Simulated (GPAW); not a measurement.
# Local fields in the sheet polarisability of CdBr2

Aim: the sheet polarisability of CdBr2, with and without local fields.

Method: LDA and many-body steps on it, plane waves, in GPAW 26.7.0.

The database entry behind the starting cell has ideal inner coordinates that were not refined, so it need not match the best structure at ambient conditions.

### Step 1. Starting point

The cell holds 3 atoms: 1 Cd and 2 Br. Cell: a = 3.985 Å, b = 3.985 Å, c = 14.100 Å, α = 90.0°, β = 90.0°, γ = 120.0°. It derives from CdBr2. Vacuum lies along c.

As a file:

```xyz
3
Lattice="3.9850 0.0000 0.0000 -1.9925 3.4511 0.0000 0.0000 0.0000 14.1000" Properties=species:S:1:pos:R:3
Cd    0.0000    2.3007    7.0500
Br    1.9925    1.1504    8.6201
Br    0.0000    0.0000    5.4799
```

### Step 2. Empty states on the mesh, 15×15×1 mesh, 79 bands

This step: GPAW 26.7.0; DFT, LDA, plane waves, PAW.

The sums over transitions need many empty states on a uniform mesh; this step solves for them.

The input, run.py:

```python
import json
import numpy as np
from gpaw.mpi import world
from gpaw import GPAW

calc = GPAW('gs.gpw').fixed_density(kpts={'size': (15, 15, 1), 'gamma': True},
    nbands=92,
    convergence={'bands': 79},
    update_fermi_level=True,
    txt='nscf.txt')
calc.write('full.gpw', mode='all')
res = {}
kpts = calc.get_ibz_k_points()
res['kpts'] = kpts
res['eigenvalues'] = [calc.get_eigenvalues(kpt=k) for k in range(len(kpts))]
res['n_electrons'] = calc.get_number_of_electrons()

if world.rank == 0:
    with open('result.json', 'w') as f:
        json.dump(res, f, default=lambda x: x.tolist())
```

The run is started by

```bash
> mpirun -n 4 gpaw python run.py
```

Numbers of over 12 decimals in the logs are rounded to 6 here.

Output:

```text
Diagonalizing LCAO Hamiltonian
Converting LCAO to pw mode
convergence criteria:
- Maximum integral of absolute [eigenst]ate change: 4e-08 eV^2 / valence electron
maximum number of iterations: 100

SCF iterations
|iter     |     time |      energy | eigst |  dens |
|iter:   1|  |             | +3.80 |       |
|iter:   2|  |             | +2.49 |       |
|iter:   3|  |             | +1.41 |       |
[...]
|iter:  11|  |             | -6.42 |       |
|iter:  12|  |             | -7.10 |       |
|iter:  13|  |             | -7.53c|       |
SCF steps: 13
  __  _  _
 | _ |_)|_||  |
 |__||  | ||/\| - 26.7.0

Input parameters:
  mode=PW(ecut=450.000000),
  convergence={'bands': 79},
  gpts=array([20, 20, 70]),
  kpts=MonkhorstPack(size=(15, 15, 1), gamma=True),
  maxiter=100,
  nbands=92,
  occupations=Occupations(name='fermi-dirac', width=0.001, fixmagmom=False),
  parallel={},
  xc=XC(name='LDA')
# Writing to full.gpw (mode='all')
  [... matrices ...]

timing:  # [seconds]
  Total: 0.060  # ━━━━━━━━━━━━━━━━━━━━━━━━━━━━━━━━━━━━━━━━━━━━━━━━━━━━━━━━━━━
```

It took 43 s on 4 MPI ranks of Arm Neoverse V2, shared host; peak memory 1 GiB.

Numbers from this step:

```
gap                                                           : 3.098 eV
k of the valence top                                          : 0, 0, 0
k of the conduction bottom                                    : 0, 0, 0
least direct gap                                              : 3.098 eV
k points computed                                             : 27
lowest point of the top converged band, above the valence top : 30.09 eV
```

On this mesh the gap is 3.098 eV.

### Step 3. RPA response

The response function is computed on a frequency grid, with local fields up to the given cutoff.

This step: linear response, RPA, on LDA, plane waves, PAW.

The input, run.py:

```python
import json
import numpy as np
from gpaw.mpi import world
from gpaw.response.df import DielectricFunction

df = DielectricFunction('full.gpw',
    ecut=50,
    nbands=79,
    eta=0.2,
    frequencies={'type': 'nonlinear', 'domega0': 0.05, 'omega2': 10.0},
    intraband=False,
    truncation='2D',
    txt='df.txt')
res = {'optical': {}, 'eels': []}
for d in 'x':
    y0, y = df.get_polarizability(direction=d, xc='RPA', filename=None)
    res['optical'][d] = [y0.real, y0.imag, y.real, y.imag]
res['w'] = df.get_frequencies()
for q_c in [[0.0666666667, 0, 0], [0.2, 0, 0], [0.4666666667, 0, 0], [0.8, 0, 0], [1.2, 0, 0]]:
    res['eels'].append(df.get_eels_spectrum(q_c=q_c, xc='RPA', filename=None))

if world.rank == 0:
    with open('result.json', 'w') as f:
        json.dump(res, f, default=lambda x: x.tolist())
```

The run is started by

```bash
> mpirun -n 4 gpaw python run.py
```

Output:

```text
Using integrator: PointIntegrator
NonLinearFrequencyDescriptor(from 0.000 to 45.309 eV, 316 points)
Nonperiodic BCs:  [False False  True]
Using integrator: PointIntegrator
NonLinearFrequencyDescriptor(from 0.000 to 45.309 eV, 316 points)
Nonperiodic BCs:  [False False  True]

Calculating chi0 body with:
    Ground state adapter containing:
    Number of spins: 1
    Number of kpoints: 225
    Number of irreducible kpoints: 27
    Number of completely occupied states: 13
    Number of partially occupied states: 13
    Occupied states memory: 5.55419921875 M / cpu

    Linear response parametrization:
    q_c: [0.0, 0.0, 0.0]
    Number of frequency points: 316
    Planewave cutoff: 50.0
    Number of bands: 79
    Number of planewaves: 161
    Broadening (eta): 0.2
    comm.size: 4
    kncomm.size: 4
    blockcomm.size: 1

    Memory estimate of potentially large arrays:
        chi0_wGG: 124.985291 M / cpu
Integrating chi0 body.

Symmetries of q_c:
    Direct symmetries (Uq -> q): 6
    Indirect symmetries (TUq -> q): 6
In total 12 allowed symmetries.

  [... matrices ...]
27 groups of equivalent kpoints. 88.0% reduction.

Integral kind: spectral function

Calculating chi0 optical extensions with:
    Ground state adapter containing:
    Number of spins: 1
    Number of kpoints: 225
    Number of irreducible kpoints: 27
    Number of completely occupied states: 13
    Number of partially occupied states: 13
    Occupied states memory: 5.55419921875 M / cpu

    Linear response parametrization:
    Number of frequency points: 316
    Planewave cutoff: 50.0
    Number of bands: 79
    Number of planewaves: 161
    Broadening (eta): 0.2
Integrating chi0 head and wings.

Symmetries of q_c:
    Direct symmetries (Uq -> q): 6
    Indirect symmetries (TUq -> q): 6
In total 12 allowed symmetries.

  [... matrices ...]
27 groups of equivalent kpoints. 88.0% reduction.

Integral kind: spectral function wings

Calculating chi0 body with:
    Ground state adapter containing:
    Number of spins: 1
    Number of kpoints: 225
    Number of irreducible kpoints: 27
    Number of completely occupied states: 13
    Number of partially occupied states: 13
    Occupied states memory: 5.55419921875 M / cpu

    Linear response parametrization:
    q_c: [0.0666666667, 0.0, 0.0]
    Number of frequency points: 316
    Planewave cutoff: 50.0
    Number of bands: 79
    Number of planewaves: 156
    Broadening (eta): 0.2
    comm.size: 4
    kncomm.size: 4
    blockcomm.size: 1

    Memory estimate of potentially large arrays:
        chi0_wGG: 117.3427734375 M / cpu
Integrating chi0 body.

Symmetries of q_c:
    Direct symmetries (Uq -> q): 2
    Indirect symmetries (TUq -> q): 0
In total 2 allowed symmetries.

  [... matrices ...]
120 groups of equivalent kpoints. 46.666667% reduction.

Integral kind: spectral function

[... 4 further calls ...]
```

It took 55 s on 4 MPI ranks; peak memory 2.4 GiB.

This step gave:

```yaml
static_polarisability_of_the_sheet_a: 1.624
the_same_without_local_fields: 1.917
```

The static value is 1.62.

RPA, broadening 0.2 eV. Table of Im polarisability of the sheet by photon energy; read off at these points:

```tsv
photon energy (eV)	xx, no local fields (Å)	xx, local fields (Å)
0.0	0	0
1.0	0.0217	0.0183
2.0	0.0572	0.0485
3.0	0.189	0.164
4.0	1.14	1.02
5.0	3.14	2.32
5.2	3.52	2.83
6.0	3.90	3.18
6.2	4.50	3.88
7.0	1.83	1.71
8.0	2.39	1.67
9.0	2.14	1.64
10.0	1.87	1.49
11.0	1.13	1.03
12.0	0.903	0.844
13.0	0.715	0.621
14.0	0.604	0.542
15.0	0.596	0.534
16.0	0.455	0.395
17.0	0.346	0.283
18.0	0.312	0.281
19.0	0.314	0.278
20.0	0.254	0.311
21.0	0.200	0.258
22.0	0.174	0.216
23.0	0.147	0.184
24.0	0.131	0.190
25.0	0.122	0.179
26.0	0.104	0.171
27.0	0.0953	0.165
28.0	0.0879	0.171
29.0	0.0910	0.178
30.0	0.0786	0.183
31.0	0.0607	0.199
32.0	0.0486	0.156
33.0	0.0437	0.0833
34.0	0.0399	0.0481
35.0	0.0394	0.0415
36.0	0.0393	0.0445
37.0	0.0324	0.0574
38.0	0.00918	0.0309
39.0	0.00351	0.00647
```

### Step 4. RPA response, local-field cutoff (15×15×1 mesh, 79 bands, screening to 100 eV, broadening 0.2 eV)

Changes to run.py since step 3:

```diff
@@ -6,3 +6,3 @@
 df = DielectricFunction('full.gpw',
-    ecut=50,
+    ecut=100,
     nbands=79,
@@ -18,3 +18,3 @@
 res['w'] = df.get_frequencies()
-for q_c in [[0.0666666667, 0, 0], [0.2, 0, 0], [0.4666666667, 0, 0], [0.8, 0, 0], [1.2, 0, 0]]:
+for q_c in [[0.4666666667, 0, 0]]:
     res['eels'].append(df.get_eels_spectrum(q_c=q_c, xc='RPA', filename=None))
```

The run is started by

```bash
> mpirun -n 4 gpaw python run.py
```

Output:

```text
Using integrator: PointIntegrator
NonLinearFrequencyDescriptor(from 0.000 to 45.309 eV, 316 points)
Nonperiodic BCs:  [False False  True]
Using integrator: PointIntegrator
NonLinearFrequencyDescriptor(from 0.000 to 45.309 eV, 316 points)
Nonperiodic BCs:  [False False  True]

Calculating chi0 body with:
    Ground state adapter containing:
    Number of spins: 1
    Number of kpoints: 225
    Number of irreducible kpoints: 27
    Number of completely occupied states: 13
    Number of partially occupied states: 13
    Occupied states memory: 5.55419921875 M / cpu

    Linear response parametrization:
    q_c: [0.0, 0.0, 0.0]
    Number of frequency points: 316
    Planewave cutoff: 100.0
    Number of bands: 79
    Number of planewaves: 449
    Broadening (eta): 0.2
    comm.size: 4
    kncomm.size: 4
    blockcomm.size: 1

    Memory estimate of potentially large arrays:
        chi0_wGG: 972.075134 M / cpu
Integrating chi0 body.

Symmetries of q_c:
    Direct symmetries (Uq -> q): 6
    Indirect symmetries (TUq -> q): 6
In total 12 allowed symmetries.

  [... matrices ...]
27 groups of equivalent kpoints. 88.0% reduction.

Integral kind: spectral function

Calculating chi0 optical extensions with:
    Ground state adapter containing:
    Number of spins: 1
    Number of kpoints: 225
    Number of irreducible kpoints: 27
    Number of completely occupied states: 13
    Number of partially occupied states: 13
    Occupied states memory: 5.55419921875 M / cpu

    Linear response parametrization:
    Number of frequency points: 316
    Planewave cutoff: 100.0
    Number of bands: 79
    Number of planewaves: 449
    Broadening (eta): 0.2
Integrating chi0 head and wings.

Symmetries of q_c:
    Direct symmetries (Uq -> q): 6
    Indirect symmetries (TUq -> q): 6
In total 12 allowed symmetries.

  [... matrices ...]
27 groups of equivalent kpoints. 88.0% reduction.

Integral kind: spectral function wings

Calculating chi0 body with:
    Ground state adapter containing:
    Number of spins: 1
    Number of kpoints: 225
    Number of irreducible kpoints: 27
    Number of completely occupied states: 13
    Number of partially occupied states: 13
    Occupied states memory: 5.55419921875 M / cpu

    Linear response parametrization:
    q_c: [0.4666666667, 0.0, 0.0]
    Number of frequency points: 316
    Planewave cutoff: 100.0
    Number of bands: 79
    Number of planewaves: 442
    Broadening (eta): 0.2
    comm.size: 4
    kncomm.size: 4
    blockcomm.size: 1

    Memory estimate of potentially large arrays:
        chi0_wGG: 942.001708984375 M / cpu
Integrating chi0 body.

Symmetries of q_c:
    Direct symmetries (Uq -> q): 2
    Indirect symmetries (TUq -> q): 0
In total 2 allowed symmetries.

  [... matrices ...]
120 groups of equivalent kpoints. 46.666667% reduction.

Integral kind: spectral function
```

Wall time 50 s (4 MPI ranks); peak memory 11 GiB.

Numbers from this step:

```
static polarisability of the sheet (Å) : 1.603
the same without local fields          : 1.917
```

The static value is 1.60.

The Im polarisability of the sheet has structure finer than the step of the table below, so its rows give means over 2 eV, whole bins alone (the curve runs from 0 to 39.8 eV). Peaks (eV: height): xx, no local fields 5.2: 3.52, 6.2: 4.50, 8.0: 2.39; xx, local fields 6.2: 3.89, 8.8: 1.78.

RPA, broadening 0.2 eV. Im polarisability of the sheet against photon energy; means over each step:

```tsv
photon energy (eV)	xx, no local fields (Å)	xx, local fields (Å)
2	0.0705	0.0574
4	1.21	0.933
6	3.22	2.77
8	2.06	1.58
10	1.72	1.35
12	0.876	0.784
14	0.620	0.541
16	0.438	0.402
18	0.313	0.266
20	0.259	0.291
22	0.174	0.221
24	0.135	0.185
26	0.108	0.173
28	0.0907	0.169
30	0.0785	0.183
32	0.0500	0.152
34	0.0407	0.0569
36	0.0375	0.0453
38	0.0131	0.0347
```

### Step 5. RPA response, fewer bands (15×15×1 mesh, 18 bands, screening to 50 eV, broadening 0.2 eV)

Changes to run.py since step 4:

```diff
@@ -6,4 +6,4 @@
 df = DielectricFunction('full.gpw',
-    ecut=100,
-    nbands=79,
+    ecut=50,
+    nbands=18,
     eta=0.2,
@@ -18,3 +18,3 @@
 res['w'] = df.get_frequencies()
-for q_c in [[0.4666666667, 0, 0]]:
+for q_c in []:
     res['eels'].append(df.get_eels_spectrum(q_c=q_c, xc='RPA', filename=None))
```

The run is started by

```bash
> mpirun -n 4 gpaw python run.py
```

Output:

```text
Using integrator: PointIntegrator
NonLinearFrequencyDescriptor(from 0.000 to 23.082 eV, 237 points)
Nonperiodic BCs:  [False False  True]
Using integrator: PointIntegrator
NonLinearFrequencyDescriptor(from 0.000 to 23.082 eV, 237 points)
Nonperiodic BCs:  [False False  True]

Calculating chi0 body with:
    Ground state adapter containing:
    Number of spins: 1
    Number of kpoints: 225
    Number of irreducible kpoints: 27
    Number of completely occupied states: 13
    Number of partially occupied states: 13
    Occupied states memory: 5.55419921875 M / cpu

    Linear response parametrization:
    q_c: [0.0, 0.0, 0.0]
    Number of frequency points: 237
    Planewave cutoff: 50.0
    Number of bands: 18
    Number of planewaves: 161
    Broadening (eta): 0.2
    comm.size: 4
    kncomm.size: 4
    blockcomm.size: 1

    Memory estimate of potentially large arrays:
        chi0_wGG: 93.738968 M / cpu
Integrating chi0 body.

Symmetries of q_c:
    Direct symmetries (Uq -> q): 6
    Indirect symmetries (TUq -> q): 6
In total 12 allowed symmetries.

  [... matrices ...]
27 groups of equivalent kpoints. 88.0% reduction.

Integral kind: spectral function

Calculating chi0 optical extensions with:
    Ground state adapter containing:
    Number of spins: 1
    Number of kpoints: 225
    Number of irreducible kpoints: 27
    Number of completely occupied states: 13
    Number of partially occupied states: 13
    Occupied states memory: 5.55419921875 M / cpu

    Linear response parametrization:
    Number of frequency points: 237
    Planewave cutoff: 50.0
    Number of bands: 18
    Number of planewaves: 161
    Broadening (eta): 0.2
Integrating chi0 head and wings.

Symmetries of q_c:
    Direct symmetries (Uq -> q): 6
    Indirect symmetries (TUq -> q): 6
In total 12 allowed symmetries.

  [... matrices ...]
27 groups of equivalent kpoints. 88.0% reduction.

Integral kind: spectral function wings
```

Elapsed: 4.2 s, on 4 MPI ranks; peak memory 1.6 GiB; 16 s of CPU time.

Numbers from this step:

- static polarisability of the sheet (Å): 1.404
- the same without local fields: 1.532

### Step 6. RPA response, scissors (15×15×1 mesh, 79 bands, screening to 50 eV, broadening 0.2 eV)

Changes to run.py since step 5:

```diff
@@ -7,3 +7,3 @@
     ecut=50,
-    nbands=18,
+    nbands=79,
     eta=0.2,
@@ -12,2 +12,3 @@
     truncation='2D',
+    eshift=0.5,
     txt='df.txt')
```

The run is started by

```bash
> mpirun -n 4 gpaw python run.py
```

Output:

```text
Using integrator: PointIntegrator
NonLinearFrequencyDescriptor(from 0.000 to 45.309 eV, 316 points)
Nonperiodic BCs:  [False False  True]
Using integrator: PointIntegrator
NonLinearFrequencyDescriptor(from 0.000 to 45.309 eV, 316 points)
Nonperiodic BCs:  [False False  True]

Calculating chi0 body with:
    Ground state adapter containing:
    Number of spins: 1
    Number of kpoints: 225
    Number of irreducible kpoints: 27
    Number of completely occupied states: 13
    Number of partially occupied states: 13
    Occupied states memory: 5.55419921875 M / cpu

[...]
Ground state adapter containing:
    Number of spins: 1
    Number of kpoints: 225
    Number of irreducible kpoints: 27
    Number of completely occupied states: 13
    Number of partially occupied states: 13
    Occupied states memory: 5.55419921875 M / cpu

    Linear response parametrization:
    Number of frequency points: 316
    Planewave cutoff: 50.0
    Number of bands: 79
    Number of planewaves: 161
    Broadening (eta): 0.2
Integrating chi0 head and wings.

Symmetries of q_c:
    Direct symmetries (Uq -> q): 6
    Indirect symmetries (TUq -> q): 6
In total 12 allowed symmetries.

  [... matrices ...]
27 groups of equivalent kpoints. 88.0% reduction.

Integral kind: spectral function wings
```

It took 8.6 s on 4 MPI ranks; peak memory 2.2 GiB.

This step gave:

```yaml
static_polarisability_of_the_sheet_a: 1.516
the_same_without_local_fields: 1.783
```

The static value is 1.52.

### Step 7. RPA response, q off the mesh (15×15×1 mesh, 79 bands, screening to 30 eV, broadening 0.2 eV)

Changes to run.py since step 6:

```diff
@@ -6,3 +6,3 @@
 df = DielectricFunction('full.gpw',
-    ecut=50,
+    ecut=30,
     nbands=79,
@@ -12,3 +12,2 @@
     truncation='2D',
-    eshift=0.5,
     txt='df.txt')
@@ -19,3 +18,3 @@
 res['w'] = df.get_frequencies()
-for q_c in []:
+for q_c in [[0.137, 0, 0]]:
     res['eels'].append(df.get_eels_spectrum(q_c=q_c, xc='RPA', filename=None))
```

The run is started by

```bash
> mpirun -n 4 gpaw python run.py
```

Output:

```text
Using integrator: PointIntegrator
NonLinearFrequencyDescriptor(from 0.000 to 45.309 eV, 316 points)
Nonperiodic BCs:  [False False  True]
Using integrator: PointIntegrator
NonLinearFrequencyDescriptor(from 0.000 to 45.309 eV, 316 points)
Nonperiodic BCs:  [False False  True]

Calculating chi0 body with:
    Ground state adapter containing:
    Number of spins: 1
    Number of kpoints: 225
    Number of irreducible kpoints: 27
    Number of completely occupied states: 13
    Number of partially occupied states: 13
    Occupied states memory: 5.55419921875 M / cpu

[...]
Number of frequency points: 316
    Planewave cutoff: 30.0
    Number of bands: 79
    Number of planewaves: 69
    Broadening (eta): 0.2
    comm.size: 4
    kncomm.size: 4
    blockcomm.size: 1

    Memory estimate of potentially large arrays:
        chi0_wGG: 22.956482 M / cpu
Integrating chi0 body.

Symmetries of q_c:
    Direct symmetries (Uq -> q): 2
    Indirect symmetries (TUq -> q): 0
In total 2 allowed symmetries.

  [... matrices ...]
120 groups of equivalent kpoints. 46.666667% reduction.

Integral kind: spectral function

--- the script ended with ---
ValueError: Requested k-point is not on the grid. Please check that your q-points of interest are commensurate with the k-point grid.
```

Wall time 17 s (4 MPI ranks); peak memory 1.4 GiB.

The run stopped with an error after 17 s.

The program's words: ValueError: Requested k-point is not on the grid. Please check that your q-points of interest are commensurate with the k-point grid.

The fault put into this input: q off the mesh.

### Step 8. The runs together

Times are wall times on 4 MPI ranks of Arm Neoverse V2, shared host, good to a factor of about two.

The polarisability of a sheet is α = (ε − 1) L / 4π, with L the height of the cell, and does not depend on L.

```tsv
run	static polarisability (Å)	without local fields	time
RPA response	1.62	1.92	55 s
RPA response, local-field cutoff (15×15×1 mesh, 79 bands, screening to 100 eV, broadening 0.2 eV)	1.60	1.92	50 s
RPA response, fewer bands (15×15×1 mesh, 18 bands, screening to 50 eV, broadening 0.2 eV)	1.40	1.53	4.2 s
RPA response, scissors (15×15×1 mesh, 79 bands, screening to 50 eV, broadening 0.2 eV)	1.52	1.78	8.6 s
```

### Step 9. Summary of results

```yaml
rpa_response: static polarisability (Å) 1.62
rpa_response_local_field_cutoff_15x15x1_mesh_79_bands_screening_to_100_ev_broadening_0p2_ev: static polarisability (Å) 1.60
rpa_response_fewer_bands_15x15x1_mesh_18_bands_screening_to_50_ev_broadening_0p2_ev: static polarisability (Å) 1.40
rpa_response_scissors_15x15x1_mesh_79_bands_screening_to_50_ev_broadening_0p2_ev: static polarisability (Å) 1.52
```

In the optical limit the electronic static polarisability (Å) is 1.62, against 1.92 without local fields. RPA response, local-field cutoff (15×15×1 mesh, 79 bands, screening to 100 eV, broadening 0.2 eV): static polarisability (Å) = 1.60. RPA response, fewer bands (15×15×1 mesh, 18 bands, screening to 50 eV, broadening 0.2 eV): static polarisability (Å) = 1.40. RPA response, scissors (15×15×1 mesh, 79 bands, screening to 50 eV, broadening 0.2 eV): static polarisability (Å) = 1.52. ε(0) converges slowly with a Γ-centred mesh, and this one is not shown settled. Unless a shift is named, the levels are those of the density functional, and only a kernel with a long-range part can bind an exciton.

[Paths, hosts, dates, memory and timing lines, banners, echoed tables and standing remarks are left out of the program output.]

[Logs are printed without paths, hosts, clocks, repeated set-up lines and the standing remarks that a program may print on its own settings, such as how far it seeks lower states.]

[Runs of the session that timed out or met a known fault of the program may be left out.]

[Hosts, paths, dates, database ids (printed as entryN), source tags and the programs' standing remarks are cut or masked in the printed files.]
